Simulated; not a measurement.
# Preparing In2O3 (R-3c) as a host crystal

Aim: the runs on the perfect crystal In2O3 (R-3c) that a defect calculation needs first.

Calculated with an electronic-structure code; plane-wave PAW DFT, r2SCAN; single point of the host's primitive cell on a dense mesh; PAW set soft_1, in the first sound run; inputs show where later runs differ.

**1. The starting structure**

It takes space group R-3c (No. 167, trigonal). The conventional cell has a = 5.426 Å, b = 5.426 Å, c = 14.345 Å, α = 90.00°, β = 90.00°, γ = 120.00°. In has 6 O at 2.10 to 2.22 Å nearest. O has 4 In at 2.10 to 2.22 Å nearest. Farther neighbours and most contacts between anions are not listed.

**2. Primitive cell on a dense mesh**

A dense mesh gives the host's converged energy, against which the supercell's sampling is tested.

dense/input.yaml reads:

```yaml
crystal:
  lattice:
    - [2.7130325254, 1.5663700752, 4.7816792923]
    - [-2.7130325254, 1.5663700752, 4.7816792923]
    - [0.0, -3.1327401013, 4.7816793084]
  atoms:
    - { symbol: In, position: [0.6429342122, 0.6429342122, 0.6429342122] }
    - { symbol: In, position: [0.8570657878, 0.8570657878, 0.8570657878] }
    - { symbol: In, position: [0.3570657878, 0.3570657878, 0.3570657878] }
    - { symbol: In, position: [0.1429342122, 0.1429342122, 0.1429342122] }
    - { symbol: O, position: [0.0465888751, 0.75, 0.4534111249] }
    - { symbol: O, position: [0.75, 0.4534111249, 0.0465888751] }
    - { symbol: O, position: [0.4534111249, 0.0465888751, 0.75] }
    - { symbol: O, position: [0.9534111249, 0.25, 0.5465888751] }
    - { symbol: O, position: [0.5465888751, 0.9534111249, 0.25] }
    - { symbol: O, position: [0.25, 0.5465888751, 0.9534111249] }
basis:
  ecutwfc: 500
  xc_grid: 2
hamiltonian:
  xc: r2scan
  pseudopotentials: { kind: paw, paw: { folder: soft_1 } }
kpoints:
  mp_grid: { grid: [6, 6, 6] }
scf:
  occupations: { method: fermi_dirac, width: 0.01 }
  max_iter: 80
```

On the command line:

```
dft run input.yaml --threads 8 --pin off --max-ram 15073MiB --backend cpu --events-out ev --progress --plain --runs-dir out
```

Numbers of over 12 decimals in the logs are rounded to 6 here.

The program printed:

```text
Engine: dft, aarch64-unknown-linux-gnu
Pseudopotentials: kind: paw
Pseudopotential: In, paw, valence charge 13, recommended cutoff 500 eV (meta_gga), soft_1/In.paw
Pseudopotential: O, paw, valence charge 6, recommended cutoff 500 eV (meta_gga), soft_1/O.paw
Functional definition: r2SCAN
  parameter k0 = 0.174
  parameter k1 = 0.065
  parameter a1 = 4.9479
  exchange = r2scan_x(k0 = k0, k1 = k1, a1 = a1)
  correlation = r2scan_c
Crystal: 10 atoms, lattice volume = 121.922 Å³
Basis set: ecut = 500 eV, 3077 PW (Γ), exchange–correlation on 90×90×90 points (8 copies of the dense FFT grid, shifted against one another)
Bands: 54, of which v1, the nominal top of the filled ones, is band 44 counted from 1 (43 counted from 0)
Symmetry: 12 space group operations
Space group: R-3c (ITA 167), of the structure as read, at distance tolerance 5.0e-5 Å
k-points: 32 of 216
Non-local potential: In, projectors of the file, l = 0: 2, l = 1: 2, l = 2: 2, l = 3: 1
Non-local potential: O, projectors of the file, l = 0: 2, l = 1: 2, l = 2: 1
PAW form: soft (Blöchl's): semilocal exchange-correlation on the pseudo side does not see the compensation charge
PAW frozen core: In, regenerated for the run's functional (the file was generated under x = pbe(κ = 0.804, μ = 0.219515), c = pbe(β = 0.066725))
PAW frozen core: O, regenerated for the run's functional (the file was generated under x = pbe(κ = 0.804, μ = 0.219515), c = pbe(β = 0.066725))
PAW one-centre angular grid: In, 590 points (default); XC on 160 Gauss nodes
PAW one-centre angular grid: O, 302 points (default); XC on 160 Gauss nodes
Initial density: superposition of atomic densities (chi_scale 0.1, normalization cell, long waves kept (reshape's long-wave potential 0.00 eV rms))
Initial wavefunctions: pseudopotential atomic-orbital guess
Functional: x = r2scan, c = r2scan; τ floored in thin density (d = 2e-4 eV/Å³)
SCF iter   1: F=—  HF=-25862.213246 eV  |F-HF|=—  |Δ(HF+E_count)|=         —  Δρ=7.70e-2  dr2=5.39e0  dr2_τ=5.53e-1  ethr=3.10e-3  ⟨swp⟩=6.1  Hψ=6649  notcnv=0  defer=1
preconditioner: auto → Resta (q_TF=auto, 2.584 Å⁻¹)  ε∞=4.0  [insulator: Δε(μ)=2.218 eV  Ē_g=18.211 eV  σ=0.010 eV  W_gap=1.00  n_scr=32 (ndim 8)  ℏωp=31.5 eV  f_vac=0.000  D(μ)=0.00/eV (n_scr^D=0)  ε∞_Penn≈4.0]
SCF iter   2: F=—  HF=-25861.598980 eV  |F-HF|=—  |Δ(HF+E_count)|=   6.14e-1  Δρ=3.97e-2  dr2=1.28e0  dr2_τ=6.46e-2  ethr=3.10e-3  ⟨swp⟩=2.9  Hψ=3587  notcnv=0  defer=146
SCF iter   3: F=—  HF=-25861.541396 eV  |F-HF|=—  |Δ(HF+E_count)|=   5.76e-2  Δρ=8.07e-3  dr2=9.84e-2  dr2_τ=9.08e-3  ethr=1.45e-3  ⟨swp⟩=3.7  Hψ=3129  notcnv=0  defer=82
automatic band count: iteration 3 solves 52 bands in place of 54: the levels show a gap, and the empty bands left out lie too high to hold charge; the band table lists the bands solved (type scf.n_extra_bands for more)
SCF iter   4: F=—  HF=-25861.533960 eV  |F-HF|=—  |Δ(HF+E_count)|=   7.44e-3  Δρ=3.32e-3  dr2=8.79e-3  dr2_τ=1.22e-3  ethr=1.12e-4  ⟨swp⟩=2.6  Hψ=3176  notcnv=0  defer=82
SCF iter   5: F=—  HF=-25861.535176 eV  |F-HF|=—  |Δ(HF+E_count)|=   1.22e-3  Δρ=8.20e-4  dr2=7.83e-4  dr2_τ=2.65e-5  ethr=9.99e-6  ⟨swp⟩=2.1  Hψ=2328  notcnv=0  defer=82
SCF iter   6: F=—  HF=-25861.535357 eV  |F-HF|=—  |Δ(HF+E_count)|=   1.81e-4  Δρ=1.37e-4  dr2=2.29e-5  dr2_τ=1.66e-6  ethr=8.90e-7  ⟨swp⟩=2.4  Hψ=2621  notcnv=0  defer=82
SCF iter   7: F=—  HF=-25861.535435 eV  |F-HF|=—  |Δ(HF+E_count)|=   7.83e-5  Δρ=2.63e-5  dr2=9.02e-7  dr2_τ=3.90e-8  ethr=2.60e-8  ⟨swp⟩=2.6  Hψ=2756  notcnv=0  defer=82
SCF iter   8: F=-25861.535435 eV  HF=-25861.535435 eV  |F-HF|=7.79e-10  |Δ(HF+E_count)|=   1.63e-7  Δρ=3.74e-6  dr2=1.74e-8  dr2_τ=1.20e-9  ethr=1.39e-10  ⟨swp⟩=3.0  Hψ=3843  notcnv=0
SCF 1 converged in 8 iterations: F = -25861.535435 eV  dr2 = 1.74e-8
  greatest PAW one-centre occupation: 0.990 electrons in one spin orbital (limit 2), on the In atom at site 3 (counted from 0), in its partial waves of l = 2
SCF converged after 8 iterations
Free energy (F): -25861.535435 eV
Harris-Foulkes:  -25861.535435 eV  (|F-HF|=7.79e-10)
Internal energy: -25861.535435 eV  (E = F + TS)
E sigma→0 (E₀):  -25861.535435 eV
Fermi energy:    10.254501 eV
--- Per-component energies (eV) ---
  E_band       = 30.835899
  E_kinetic    = 1911.070261
  E_local      = -5497.879780  (includes V_loc(G=0)·N_el)
  E_nonlocal   = 1634.573834
  E_hartree    = 2177.379134
  E_xc         = -948.283156
  E_vxc        = -984.739324  (∫ρ·V_xc dr)
  E_paw        = -17954.356554  (= ΣΔE_a)
  E_vpaw       = -1450.122063  (= ΣTr[D̂ρ^β])
  E_aug_tail   = 0.001612  (compensation charges beyond the density's cutoff)
  E_vtau       = 63.177014  (kinetic-family band-sum trace: ∫τ·v_τ [+ j·A + Jᵃ·Aᵃ] dr)
  E_ewald      = -7187.711338
  E_core_change = 3.670552  (= ΣΔE_core)
  E_smearing   = -0.000000  (= −TS)
  E_closure    = 0.000000  (closes the sum)
  Σ components = -25861.535435   (vs F -25861.535435, Δ=0.00e0)
```

Run time: 2.6 s. Hardware: 8 threads of Arm Neoverse V2, shared host; peak memory 0.84 GiB; 19 s of CPU time.

**3. Self-consistent run**

This step: plane-wave PAW DFT, r2SCAN; single point of the defect-free supercell, a test of its k-points; PAW set soft_1.

System of this step: In2O3 (R-3c). The cell holds 80 atoms: 32 In and 48 O. Its edges and angles: a = 11.433 Å, b = 11.433 Å, c = 11.433 Å, α = 56.7°, β = 56.7°, γ = 56.7°.

pristine.sampling/input.yaml reads:

```yaml
crystal:
  lattice:
    - [5.4260650508, 3.1327401505, 9.5633585845]
    - [-5.4260650508, 3.1327401505, 9.5633585845]
    - [0.0, -6.2654802027, 9.5633586167]
  atoms:
    - { symbol: In, position: [0.3214671061, 0.3214671061, 0.3214671061] }
    - { symbol: In, position: [0.4285328939, 0.4285328939, 0.4285328939] }
    - { symbol: In, position: [0.1785328939, 0.1785328939, 0.1785328939] }
    - { symbol: In, position: [0.0714671061, 0.0714671061, 0.0714671061] }
    - { symbol: O, position: [0.0232944376, 0.375, 0.2267055624] }
    - { symbol: O, position: [0.375, 0.2267055624, 0.0232944376] }
    - { symbol: O, position: [0.2267055624, 0.0232944376, 0.375] }
    - { symbol: O, position: [0.4767055624, 0.125, 0.2732944376] }
    - { symbol: O, position: [0.2732944376, 0.4767055624, 0.125] }
    - { symbol: O, position: [0.125, 0.2732944376, 0.4767055624] }
    - { symbol: In, position: [0.3214671061, 0.3214671061, 0.8214671061] }
    - { symbol: In, position: [0.4285328939, 0.4285328939, 0.9285328939] }
    - { symbol: In, position: [0.1785328939, 0.1785328939, 0.6785328939] }
    - { symbol: In, position: [0.0714671061, 0.0714671061, 0.5714671061] }
    - { symbol: O, position: [0.0232944376, 0.375, 0.7267055625] }
    - { symbol: O, position: [0.375, 0.2267055624, 0.5232944376] }
    - { symbol: O, position: [0.2267055624, 0.0232944376, 0.875] }
    - { symbol: O, position: [0.4767055624, 0.125, 0.7732944375] }
    - { symbol: O, position: [0.2732944376, 0.4767055624, 0.625] }
    - { symbol: O, position: [0.125, 0.2732944376, 0.9767055624] }
    - { symbol: In, position: [0.3214671061, 0.8214671061, 0.3214671061] }
    - { symbol: In, position: [0.4285328939, 0.9285328939, 0.4285328939] }
    - { symbol: In, position: [0.1785328939, 0.6785328939, 0.1785328939] }
    - { symbol: In, position: [0.0714671061, 0.5714671061, 0.0714671061] }
    - { symbol: O, position: [0.0232944376, 0.875, 0.2267055624] }
    - { symbol: O, position: [0.375, 0.7267055625, 0.0232944376] }
    - { symbol: O, position: [0.2267055624, 0.5232944376, 0.375] }
    - { symbol: O, position: [0.4767055624, 0.625, 0.2732944376] }
    - { symbol: O, position: [0.2732944376, 0.9767055624, 0.125] }
    - { symbol: O, position: [0.125, 0.7732944375, 0.4767055624] }
    - { symbol: In, position: [0.3214671061, 0.8214671061, 0.8214671061] }
    - { symbol: In, position: [0.4285328939, 0.9285328939, 0.9285328939] }
    - { symbol: In, position: [0.1785328939, 0.6785328939, 0.6785328939] }
    - { symbol: In, position: [0.0714671061, 0.5714671061, 0.5714671061] }
    - { symbol: O, position: [0.0232944376, 0.875, 0.7267055625] }
    - { symbol: O, position: [0.375, 0.7267055625, 0.5232944376] }
    - { symbol: O, position: [0.2267055624, 0.5232944376, 0.875] }
    - { symbol: O, position: [0.4767055624, 0.625, 0.7732944375] }
    - { symbol: O, position: [0.2732944376, 0.9767055624, 0.625] }
    - { symbol: O, position: [0.125, 0.7732944375, 0.9767055624] }
    - { symbol: In, position: [0.8214671061, 0.3214671061, 0.3214671061] }
    - { symbol: In, position: [0.9285328939, 0.4285328939, 0.4285328939] }
    - { symbol: In, position: [0.6785328939, 0.1785328939, 0.1785328939] }
    - { symbol: In, position: [0.5714671061, 0.0714671061, 0.0714671061] }
    - { symbol: O, position: [0.5232944376, 0.375, 0.2267055624] }
    - { symbol: O, position: [0.875, 0.2267055624, 0.0232944376] }
    - { symbol: O, position: [0.7267055625, 0.0232944376, 0.375] }
    - { symbol: O, position: [0.9767055624, 0.125, 0.2732944376] }
    - { symbol: O, position: [0.7732944375, 0.4767055624, 0.125] }
    - { symbol: O, position: [0.625, 0.2732944376, 0.4767055624] }
    - { symbol: In, position: [0.8214671061, 0.3214671061, 0.8214671061] }
    - { symbol: In, position: [0.9285328939, 0.4285328939, 0.9285328939] }
    - { symbol: In, position: [0.6785328939, 0.1785328939, 0.6785328939] }
    - { symbol: In, position: [0.5714671061, 0.0714671061, 0.5714671061] }
    - { symbol: O, position: [0.5232944376, 0.375, 0.7267055625] }
    - { symbol: O, position: [0.875, 0.2267055624, 0.5232944376] }
    - { symbol: O, position: [0.7267055625, 0.0232944376, 0.875] }
    - { symbol: O, position: [0.9767055624, 0.125, 0.7732944375] }
    - { symbol: O, position: [0.7732944375, 0.4767055624, 0.625] }
    - { symbol: O, position: [0.625, 0.2732944376, 0.9767055624] }
    - { symbol: In, position: [0.8214671061, 0.8214671061, 0.3214671061] }
    - { symbol: In, position: [0.9285328939, 0.9285328939, 0.4285328939] }
    - { symbol: In, position: [0.6785328939, 0.6785328939, 0.1785328939] }
    - { symbol: In, position: [0.5714671061, 0.5714671061, 0.0714671061] }
    - { symbol: O, position: [0.5232944376, 0.875, 0.2267055624] }
    - { symbol: O, position: [0.875, 0.7267055625, 0.0232944376] }
    - { symbol: O, position: [0.7267055625, 0.5232944376, 0.375] }
    - { symbol: O, position: [0.9767055624, 0.625, 0.2732944376] }
    - { symbol: O, position: [0.7732944375, 0.9767055624, 0.125] }
    - { symbol: O, position: [0.625, 0.7732944375, 0.4767055624] }
    - { symbol: In, position: [0.8214671061, 0.8214671061, 0.8214671061] }
    - { symbol: In, position: [0.9285328939, 0.9285328939, 0.9285328939] }
    - { symbol: In, position: [0.6785328939, 0.6785328939, 0.6785328939] }
    - { symbol: In, position: [0.5714671061, 0.5714671061, 0.5714671061] }
    - { symbol: O, position: [0.5232944376, 0.875, 0.7267055625] }
    - { symbol: O, position: [0.875, 0.7267055625, 0.5232944376] }
    - { symbol: O, position: [0.7267055625, 0.5232944376, 0.875] }
    - { symbol: O, position: [0.9767055624, 0.625, 0.7732944375] }
    - { symbol: O, position: [0.7732944375, 0.9767055624, 0.625] }
    - { symbol: O, position: [0.625, 0.7732944375, 0.9767055624] }
basis:
  ecutwfc: 500
  xc_grid: 2
hamiltonian:
  xc: r2scan
  pseudopotentials: { kind: paw, paw: { folder: soft_1 } }
kpoints:
  mp_grid: { grid: [1, 1, 1], shift: [0.25, 0.25, 0.25] }
scf:
  occupations: { method: fermi_dirac, width: 0.01 }
  max_iter: 80
```

The program printed:

```text
[...]
Crystal: 80 atoms, lattice volume = 975.374 Å³
Basis set: ecut = 500 eV, 24695 PW (Γ), exchange–correlation on 180×180×180 points (8 copies of the dense FFT grid, shifted against one another)
Bands: 432, of which v1, the nominal top of the filled ones, is band 352 counted from 1 (351 counted from 0)
Symmetry: 96 space group operations
[...]
k-points: 1
[...]
SCF iter   1: F=—  HF=-206897.256573 eV  |F-HF|=—  |Δ(HF+E_count)|=         —  Δρ=7.73e-2  dr2=4.36e1  dr2_τ=4.48e0  ethr=3.10e-3  ⟨swp⟩=5.0  Hψ=1509  notcnv=0  defer=26
[...]
SCF iter   8: F=-206891.790690 eV  HF=-206891.790690 eV  |F-HF|=8.91e-9  |Δ(HF+E_count)|=   1.53e-6  Δρ=4.30e-6  dr2=1.71e-7  dr2_τ=2.15e-8  ethr=1.39e-10  ⟨swp⟩=3.0  Hψ=1079  notcnv=0
SCF 1 converged in 8 iterations: F = -206891.790690 eV  dr2 = 1.71e-7
[...]
SCF converged after 8 iterations
Free energy (F): -206891.790690 eV
[...]
Internal energy: -206891.790690 eV  (E = F + TS)
E sigma→0 (E₀):  -206891.790690 eV
Fermi energy:    10.456257 eV
[...]
```

The job ended after 9.2 s (8 threads; peak memory 3.2 GiB; 67 s of CPU time).

Numbers from this step:

```
energy over dense mesh : 0.006160 eV/atom
```

(Part 1 of 3 ends here.)

[Logs are printed without paths, hosts, clocks, repeated set-up lines and the standing remarks that a program may print on its own settings, such as how far it seeks lower states.]

[Hosts, paths, dates, database ids (printed as entryN), source tags and the programs' standing remarks are cut or masked in the printed files.]

[Runs of the host that timed out are not shown.]

[For some hosts the program warned that the k-mesh of the response run may be too coarse for force constants and the static dielectric constant; such warnings are not always shown.]

[The program warned that the k-mesh of a response run behind this text may be too coarse: force constants, and the static dielectric constant and all else formed from them, are not shown converged.]
